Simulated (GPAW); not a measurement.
# Monolayer T-PtSe2, strain -4 %: surface electronic structure

Aim: the bands that angle-resolved photoemission would see on monolayer T-PtSe2, strain -4 %, and the vacuum level. Spin–orbit coupling is left out of the bands unless a step names it.

Calculated with GPAW 26.7.0; DFT, PBEsol, PAW datasets of GPAW, plane waves, scalar-relativistic.

### 1. Starting point

The cell holds 3 atoms: 2 Se and 1 Pt. Its edges and angles: a = 3.575 Å, b = 3.575 Å, c = 17.531 Å, α = 90.0°, β = 90.0°, γ = 120.0°. It derives from PtSe2. How the cell was made: sheets cut from a layered crystal; 1 sheet; biaxial strain (%): -4. Regions: L1, 1 atom (1 Se); L2, 1 atom (1 Pt); L3, 1 atom (1 Se). Vacuum lies along c.

As a file:

```cif
data_structure
_symmetry_space_group_name_H-M 'P 1'
_symmetry_Int_Tables_number 1
_cell_length_a 3.5750
_cell_length_b 3.5750
_cell_length_c 17.5310
_cell_angle_alpha 90.000
_cell_angle_beta 90.000
_cell_angle_gamma 120.000
_cell_volume 194.04
loop_
_atom_site_label
_atom_site_type_symbol
_atom_site_fract_x
_atom_site_fract_y
_atom_site_fract_z
_atom_site_occupancy
Se1 Se 0.33333 0.66667 0.57219 1
Pt2 Pt 0.00000 0.00000 0.50000 1
Se3 Se 0.66667 0.33333 0.42781 1
```

### 2. Relaxing the atoms

Levels and vacuum steps follow bond lengths, so the atoms are relaxed first.

Contents of run.py:

```python
import json
import numpy as np
from ase import Atoms
from ase.parallel import paropen
from gpaw import GPAW, PW, FermiDirac, Mixer, MixerDif, setup_paths
from ase.constraints import FixAtoms
from ase.optimize import BFGS

setup_paths.insert(0, '.')
atoms = Atoms(['Se', 'Pt', 'Se'],
              cell=[[3.57504, 0.0, 0.0], [-1.78752, 3.096075, 0.0], [0.0, 0.0, 17.531]],
              scaled_positions=[[0.333333, 0.666667, 0.572186], [0.0, 0.0, 0.5], [0.666667, 0.333333, 0.427814]],
              pbc=(True, True, True))
params = dict(mode=PW(420),
              xc='PBEsol',
              kpts={'size': (6, 6, 1), 'gamma': True},
              occupations=FermiDirac(0.02),
              nbands=-8,
              maxiter=200,
              txt='gs.txt',
              mixer=Mixer(0.05, 8, 80))
atoms.calc = calc = GPAW(**params)
opt = BFGS(atoms, trajectory='relax.traj', logfile='relax.log')
done = opt.run(fmax=0.03, steps=45)
atoms.get_potential_energy()
ef = calc.get_fermi_level()
nk, ns = len(calc.get_ibz_k_points()), calc.get_number_of_spins()
out = dict(free=atoms.get_potential_energy(force_consistent=True), ef=ef, nel=calc.get_number_of_electrons(), cell=atoms.cell[:], frac=atoms.get_scaled_positions(wrap=False),
           eig=[[calc.get_eigenvalues(k, s) for k in range(nk)] for s in range(ns)], forces=atoms.get_forces(apply_constraint=False), done=bool(done))
out['v'] = calc.get_electrostatic_potential().mean(axis=(0, 1))
with paropen('out.json', 'w') as f:
    json.dump(out, f, default=lambda a: a.tolist())
```

The run is started by

```bash
$ gpaw-setup -f PBEsol Se > setup.log
$ gpaw-setup -f PBEsol Pt > setup.log
$ OMP_NUM_THREADS=1 mpirun -n 2 gpaw python run.py > run.log
```

Numbers of over 12 decimals in the logs are rounded to 6 here.

Log:

```text
__  _  _
 | _ |_)|_||  |
 |__||  | ||/\| - 26.7.0

units:  Angstrom and eV
cores:  2
OpenMP: True

Versions:

Paths:
        _gpaw.cpython-312-x86_64-linux-gnu.so

Git-hashes:

OMP_NUM_THREADS: 1

Environment variables:
  GPAW_CPUPY:          False
  GPAW_DEBUG:          False
  GPAW_MPI_BACKEND:    cgpaw
  GPAW_MPI_OPTIONS:    None
  GPAW_NO_C_EXTENSION: False
  GPAW_NO_GPU_MPI:     False
  GPAW_TRACE:          False
  GPAW_USE_GPUS:       False

Input parameters:
  mode=PW(ecut=420.0),
  kpts=MonkhorstPack(size=(6, 6, 1), gamma=True),
  maxiter=200,
  mixer=Pulay(name='pulay', nmaxold=8, beta=0.05, weight=80, sigma=0.015, g_ss=None),
  nbands=-8,
  occupations=Occupations(name='fermi-dirac', width=0.02, fixmagmom=False),
  xc=XC(name='PBEsol')

Diagonalizing LCAO Hamiltonian
Converting LCAO to pw mode

         Se

       Pt
            Se

Atoms  # Å, Bohr magnetons
|   | symbol |         x |        y |         z |    initial magnetic moments |
|---|--------|-----------|----------|-----------|-----------------------------|
| 0 |     Se | -0.000002 | 2.064051 | 10.030993 | ( 0.0000,  0.0000,  0.0000) |
| 1 |     Pt |  0.000000 | 0.000000 |  8.765500 | ( 0.0000,  0.0000,  0.0000) |
| 2 |     Se |  1.787522 | 1.032024 |  7.500007 | ( 0.0000,  0.0000,  0.0000) |

Unit cell  # Å
| periodic |         x |        y |         z |   lengths |     angles |
|----------|-----------|----------|-----------|-----------|------------|
|      yes |  3.575040 | 0.000000 |  0.000000 |  3.575040 |  90.000000 |
|      yes | -1.787520 | 3.096075 |  0.000000 |  3.575040 |  90.000000 |
|      yes |  0.000000 | 0.000000 | 17.531000 | 17.531000 | 120.000004 |

Number of symmetries: 2
Symmetry operations  # r_c * U_cc + t_c -> r_c
|   | kind |            matrix            |
|---|------|------------------------------|
| 0 |  E   |  1, 0, 0,  0, 1, 0,  0, 0, 1 |
| 1 |  i   | -1, 0, 0,  0,-1, 0,  0, 0,-1 |

BZ-sampling:
  Number of BZ points: 36
  Number of IBZ points: 20

  Monkhorst-Pack size: [6, 6, 1]
  Monkhorst-Pack shift: [0.083333, 0.083333, 0.0]

K-points  # in reciprocal-cell coordinates
|     |                                coordinates |     weight |
|-----|--------------------------------------------|------------|
|   0 | (  0.00000000,   0.00000000,   0.00000000) | 0.02777778 |
|   1 | (  0.00000000,   0.16666667,   0.00000000) | 0.05555556 |
|   2 | (  0.00000000,   0.33333333,   0.00000000) | 0.05555556 |
|   3 | (  0.00000000,   0.50000000,   0.00000000) | 0.02777778 |
|   4 | (  0.16666667,  -0.33333333,   0.00000000) | 0.05555556 |
|   5 | (  0.16666667,  -0.16666667,   0.00000000) | 0.05555556 |
|   6 | (  0.16666667,   0.00000000,   0.00000000) | 0.05555556 |
|   7 | (  0.16666667,   0.16666667,   0.00000000) | 0.05555556 |
|   8 | (  0.16666667,   0.33333333,   0.00000000) | 0.05555556 |
|   9 | (  0.16666667,   0.50000000,   0.00000000) | 0.05555556 |
| ... |                                            |            |
|  19 | (  0.50000000,   0.50000000,   0.00000000) | 0.02777778 |

Plane wave coefficients: 3816
Cutoff: 420.0 eV

Spin-components: 1 (collinear spins)
Bands:           22
Projectors:      16
Spin-degeneracy: 2
Datatype:        complex128

  Storage: CPU
  Wave functions: 26_308_480 bytes (13_154_240 per core)
  Projectors: 27_504_320 bytes (13_752_160 per core)

Parallelization:
  kpt:    2
  domain: 1
  band:   1

Density:
  Valence electrons: 28.0
  Components: 1
  Grid points: [18 18 84]
  Charge: 0.0  # |e|

Potential:
  Grid points: [18 18 84]

species:
  Se:
    name:    Selenium
    Z:       34.0
    valence: 6
    core:    28
    charge:  0.0  # [|e|]
    compensation charges:
      type: gauss
      rc: 0.27  # [Å]
      lmax: 2
    cutoffs:
      filter: 1.77  # [Å]
      core: 2.67  # [Å]
    projectors
    | kind |    occ | energy [eV] | rcut [Å] |
    |------|--------|-------------|----------|
    |   4s |  2.000 |     -17.281 |    0.847 |
    |   4p |  4.000 |      -6.511 |    1.005 |
    |    s |        |       9.930 |    0.847 |
    |    p |        |      20.700 |    1.005 |
    |    d |        |       0.000 |    0.847 |

    Using partial waves for Se as LCAO basis

  Pt:
    name:    Platinum
    Z:       78.0
    valence: 16
    core:    62
    charge:  0.0  # [|e|]
    compensation charges:
      type: gauss
      rc: 0.41  # [Å]
      lmax: 2
    cutoffs:
      filter: 2.26  # [Å]
      core: 2.26  # [Å]
    projectors
    | kind |    occ | energy [eV] | rcut [Å] |
    |------|--------|-------------|----------|
    |   6s |  1.000 |      -5.666 |    1.307 |
    |   5p |  6.000 |     -56.073 |    1.371 |
    |   6p |  0.000 |      -0.783 |    1.371 |
    |   5d |  9.000 |      -6.179 |    1.307 |
    |    s |        |      21.545 |    1.307 |
    |    d |        |      21.032 |    1.307 |

    Using partial waves for Pt as LCAO basis

Reference energy: -632352.254211  # eV

eigensolver:
  PPCG
  Converge bands: occupied
  niter=2

density mixing:
  Pulay-Mixer
  Linear mixing parameters: 0.05
  Old densities: 8
  Fourier metric: weight=80, sigma=0.015

occupation numbers:
  Fermi-Dirac:
    width: 0.0200  # eV

poisson solver:
  ecut: 3360.0  # eV

xc functional:
  name: PBEsol with 2 nearest neighbor stencil

Initialization done in: 2.313 s

convergence criteria:
- Maximum [total energy] change in last 3 cyles: 0.0005 eV / valence electron
- Maximum integral of absolute [dens]ity change: 0.0001 electrons / valence electron
- Maximum integral of absolute [eigenst]ate change: 4e-08 eV^2 / valence electron
maximum number of iterations: 200

SCF iterations
|iter     |     time |      energy | eigst |  dens |
|---------|----------|-------------|-------|-------|
|iter:   1|          |  -16.843965 | +0.22 |       |
|iter:   2|          |  -16.495927 | -1.48 | -1.11 |
|iter:   3|          |  -15.908560 | -1.19 | -1.17 |
|iter:   4|          |  -15.819733 | -2.44 | -1.44 |
|iter:   5|          |  -15.796302 | -3.09 | -1.67 |
|iter:   6|          |  -15.781573 | -2.86 | -1.94 |
|iter:   7|          |  -15.781316 | -3.84 | -2.71 |
|iter:   8|          |  -15.781452c| -4.31 | -2.85 |
|iter:   9|          |  -15.781497c| -4.72 | -3.24 |
|iter:  10|          |  -15.781516c| -5.48 | -3.69 |
|iter:  11|          |  -15.781530c| -5.48 | -3.85 |
|iter:  12|          |  -15.781529c| -6.62 | -4.47c|
|iter:  13|          |  -15.781532c| -6.39 | -4.51c|
|iter:  14|          |  -15.781532c| -7.10 | -4.91c|
|iter:  15|          |  -15.781532c| -7.50c| -5.09c|

Converged in 15 steps
SCF loop duration: 17.332 s (1.155 s/step)
[...]
|iter:   4|          |  -15.839054c| -4.14 | -2.69 |
|iter:   5|          |  -15.838892c| -4.68 | -3.12 |
|iter:   6|          |  -15.838589c| -4.58 | -2.96 |
|iter:   7|          |  -15.838585c| -5.94 | -3.44 |
|iter:   8|          |  -15.838572c| -6.12 | -3.52 |
|iter:   9|          |  -15.838572c| -7.72c| -4.27c|

Converged in 9 steps
SCF loop duration: 10.058 s (1.118 s/step)
Energy contributions relative to reference atoms: (reference = -632352.254211)

Energy contributions:
  Kinetic:          22.939680
  Coulomb:         -22.041437
  Zero:             -0.659248
  External:          0.000000
  Xc:              -16.077566
  Entropy:          -0.000000
  Spinorbit:         0.000000
  ----------------------------
  Free energy:     -15.838572
  Extrapolated:    -15.838572

dipole moment: (-6.190595, -10.722424, 0.000832)  # |e|*Ang

Fermi level: -0.637
Eigenvalues  # (at kpt = [0.000, 0.000, 0.000])
| band index |      eig [eV] | occ [0-2] |
|------------|---------------|-----------|
[...]
|        ... |               |           |
[...]
Gap: 1.718 eV
Transition (v -> c):
  (s=0, k=0, n=13, [0.00, 0.00, 0.00]) -> (s=0, k=6, n=14, [0.17, 0.00, 0.00])
Direct/indirect transitions are different
Direct gap: 1.795 eV
Transition at: (s=0, k=6, n=13, [0.17, 0.00, 0.00])

Forces  # eV/Ang
|        x |        y |        z |
|----------|----------|----------|
|  0.00001 | -0.00009 |  1.18376 |  # Se   0
|  0.00000 |  0.00000 |  0.00000 |  # Pt   1
| -0.00001 |  0.00009 | -1.18376 |  # Se   2

Force computation time: 0.089  # s

         Se

       Pt
            Se

Atoms  # Å, Bohr magnetons
|   | symbol |         x |        y |         z |    initial magnetic moments |
|---|--------|-----------|----------|-----------|-----------------------------|
| 0 |     Se | -0.000001 | 2.064044 | 10.133255 | ( 0.0000,  0.0000,  0.0000) |
| 1 |     Pt | -0.000000 | 0.000000 |  8.765500 | ( 0.0000,  0.0000,  0.0000) |
| 2 |     Se |  1.787521 | 1.032031 |  7.397745 | ( 0.0000,  0.0000,  0.0000) |

Unit cell  # Å
| periodic |         x |        y |         z |   lengths |     angles |
|----------|-----------|----------|-----------|-----------|------------|
|      yes |  3.575040 | 0.000000 |  0.000000 |  3.575040 |  90.000000 |
|      yes | -1.787520 | 3.096075 |  0.000000 |  3.575040 |  90.000000 |
|      yes |  0.000000 | 0.000000 | 17.531000 | 17.531000 | 120.000004 |

Initialization done in: 0.266 s

convergence criteria:
- Maximum [total energy] change in last 3 cyles: 0.0005 eV / valence electron
- Maximum integral of absolute [dens]ity change: 0.0001 electrons / valence electron
- Maximum integral of absolute [eigenst]ate change: 4e-08 eV^2 / valence electron
maximum number of iterations: 200

SCF iterations
|iter     |     time |      energy | eigst |  dens |
|---------|----------|-------------|-------|-------|
|iter:   1|          |  -16.134922 | -1.52 |       |
|iter:   2|          |  -16.081262 | -3.18 | -1.73 |
|iter:   3|          |  -15.976578 | -2.52 | -1.82 |
|iter:   4|          |  -15.943523 | -2.93 | -2.08 |
|iter:   5|          |  -15.941776 | -3.20 | -2.54 |
|iter:   6|          |  -15.934753c| -3.20 | -2.24 |
|iter:   7|          |  -15.934803c| -4.65 | -2.93 |
|iter:   8|          |  -15.934472c| -4.81 | -2.86 |
|iter:   9|          |  -15.934474c| -6.50 | -3.61 |
|iter:  10|          |  -15.934468c| -6.74 | -3.60 |
|iter:  11|          |  -15.934468c| -7.56c| -4.38c|

Converged in 11 steps
SCF loop duration: 12.698 s (1.154 s/step)
Energy contributions relative to reference atoms: (reference = -632352.254211)

Energy contributions:
  Kinetic:          10.210092
  Coulomb:         -11.295568
  Zero:             -0.642638
  External:          0.000000
  Xc:              -14.206354
  Entropy:          -0.000000
  Spinorbit:         0.000000
  ----------------------------
  Free energy:     -15.934468
  Extrapolated:    -15.934468

dipole moment: (-6.179093, -10.702502, 0.000329)  # |e|*Ang

Fermi level: -0.922
Eigenvalues  # (at kpt = [0.000, 0.000, 0.000])
| band index |      eig [eV] | occ [0-2] |
|------------|---------------|-----------|
[...]
|        ... |               |           |
[...]
Gap: 1.449 eV
Transition (v -> c):
  (s=0, k=0, n=13, [0.00, 0.00, 0.00]) -> (s=0, k=4, n=14, [0.17, -0.33, 0.00])
Direct/indirect transitions are different
Direct gap: 1.534 eV
Transition at: (s=0, k=6, n=13, [0.17, 0.00, 0.00])

Forces  # eV/Ang
|        x |        y |        z |
|----------|----------|----------|
|  0.00000 | -0.00005 |  0.03807 |  # Se   0
|  0.00000 |  0.00000 |  0.00000 |  # Pt   1
| -0.00000 |  0.00005 | -0.03807 |  # Se   2

Force computation time: 0.095  # s

         Se

       Pt
            Se

Atoms  # Å, Bohr magnetons
|   | symbol |         x |        y |         z |    initial magnetic moments |
|---|--------|-----------|----------|-----------|-----------------------------|
| 0 |     Se | -0.000001 | 2.064043 | 10.135942 | ( 0.0000,  0.0000,  0.0000) |
| 1 |     Pt | -0.000000 | 0.000000 |  8.765500 | ( 0.0000,  0.0000,  0.0000) |
| 2 |     Se |  1.787521 | 1.032032 |  7.395058 | ( 0.0000,  0.0000,  0.0000) |

Unit cell  # Å
| periodic |         x |        y |         z |   lengths |     angles |
|----------|-----------|----------|-----------|-----------|------------|
|      yes |  3.575040 | 0.000000 |  0.000000 |  3.575040 |  90.000000 |
|      yes | -1.787520 | 3.096075 |  0.000000 |  3.575040 |  90.000000 |
|      yes |  0.000000 | 0.000000 | 17.531000 | 17.531000 | 120.000004 |

Initialization done in: 0.274 s

convergence criteria:
- Maximum [total energy] change in last 3 cyles: 0.0005 eV / valence electron
- Maximum integral of absolute [dens]ity change: 0.0001 electrons / valence electron
- Maximum integral of absolute [eigenst]ate change: 4e-08 eV^2 / valence electron
maximum number of iterations: 200

SCF iterations
|iter     |     time |      energy | eigst |  dens |
|---------|----------|-------------|-------|-------|
|iter:   1|          |  -15.934834c| -4.48 |       |
|iter:   2|          |  -15.934770c| -6.07 | -3.19 |
|iter:   3|          |  -15.934648c| -5.38 | -3.28 |
|iter:   4|          |  -15.934606c| -5.87 | -3.55 |
|iter:   5|          |  -15.934604c| -6.63 | -3.96 |
|iter:   6|          |  -15.934598c| -6.43 | -3.85 |
|iter:   7|          |  -15.934598c| -8.12c| -4.30c|

Converged in 7 steps
SCF loop duration: 7.807 s (1.115 s/step)
Energy contributions relative to reference atoms: (reference = -632352.254211)

Energy contributions:
  Kinetic:           9.832358
  Coulomb:         -10.977208
  Zero:             -0.642219
  External:          0.000000
  Xc:              -14.147529
  Entropy:          -0.000000
  Spinorbit:         0.000000
  ----------------------------
  Free energy:     -15.934598
  Extrapolated:    -15.934598

dipole moment: (-6.178666, -10.701762, 0.000918)  # |e|*Ang

Fermi level: -0.922
Eigenvalues  # (at kpt = [0.000, 0.000, 0.000])
| band index |      eig [eV] | occ [0-2] |
|------------|---------------|-----------|
[...]
|        ... |               |           |
[...]
|         14 |         1.557 |     0.000 |
|         15 |         1.557 |     0.000 |
|         16 |         3.043 |     0.000 |
|         17 |         3.708 |     0.000 |
|         18 |         4.128 |     0.000 |
|         19 |         4.139 |     0.000 |
|         20 |         5.641 |     0.000 |
|         21 |         6.098 |     0.000 |

Gap: 1.440 eV
Transition (v -> c):
  (s=0, k=0, n=13, [0.00, 0.00, 0.00]) -> (s=0, k=4, n=14, [0.17, -0.33, 0.00])
Direct/indirect transitions are different
Direct gap: 1.526 eV
Transition at: (s=0, k=6, n=13, [0.17, 0.00, 0.00])

Forces  # eV/Ang
|        x |        y |        z |
|----------|----------|----------|
|  0.00000 | -0.00004 |  0.01652 |  # Se   0
|  0.00000 |  0.00000 |  0.00000 |  # Pt   1
| -0.00000 |  0.00004 | -0.01652 |  # Se   2

Force computation time: 0.092  # s
```

Run time: 53 s. Hardware: 2 MPI ranks of Intel Xeon at 2.80GHz (Skylake/Cascade Lake), shared host; 1.8 min of CPU time.

Relaxation path:

| step | energy less that of the first step (eV) | largest force (eV/Å) |
| --- | --- | --- |
| 1 | 0.0000 | 1.4967 |
| 2 | -0.0570 | 1.1838 |
| 3 | -0.1529 | 0.0381 |
| 4 | -0.1531 | 0.0165 |

The atoms that moved most (Å):

| atom | dx | dy | dz | length |
| --- | --- | --- | --- | --- |
| Se1 | 0.000 | 0.000 | 0.105 | 0.105 |
| Se3 | 0.000 | 0.000 | -0.105 | 0.105 |

The relaxed structure:

```xyz
3
Lattice="3.5750 0.0000 0.0000 -1.7875 3.0961 0.0000 0.0000 0.0000 17.5310" Properties=species:S:1:pos:R:3
Se    0.0000    2.0640   10.1359
Pt    0.0000    0.0000    8.7655
Se    1.7875    1.0320    7.3951
```

A gap read on the k-mesh alone can miss the band edges.

Numbers from this step:

* free energy: -15.93 eV
* Fermi energy: -0.9225 eV
* gap on the k-mesh: 1.440 eV
* ionisation potential, upper face: 5.429 eV
* upper vacuum level less the lowest empty level (Kohn–Sham affinity): 3.989 eV
* ionisation potential, lower face: 5.429 eV

The relaxation ends 51 meV an atom lower, with a reported largest force of 0.017 eV/Å.

[end of part 1 of 3]

[Logs are printed without paths, hosts, clocks, repeated set-up lines and the standing remarks that a program may print on its own settings, such as how far it seeks lower states.]

[Hosts, paths, dates, database ids (printed as entryN), source tags and the programs' standing remarks are cut or masked in the printed files.]

[Maps of the electrostatic potential energy from the unnamed code leave out the sawtooth potential of an applied field or a dipole correction, so their vacuum need not be flat; work functions include it.]
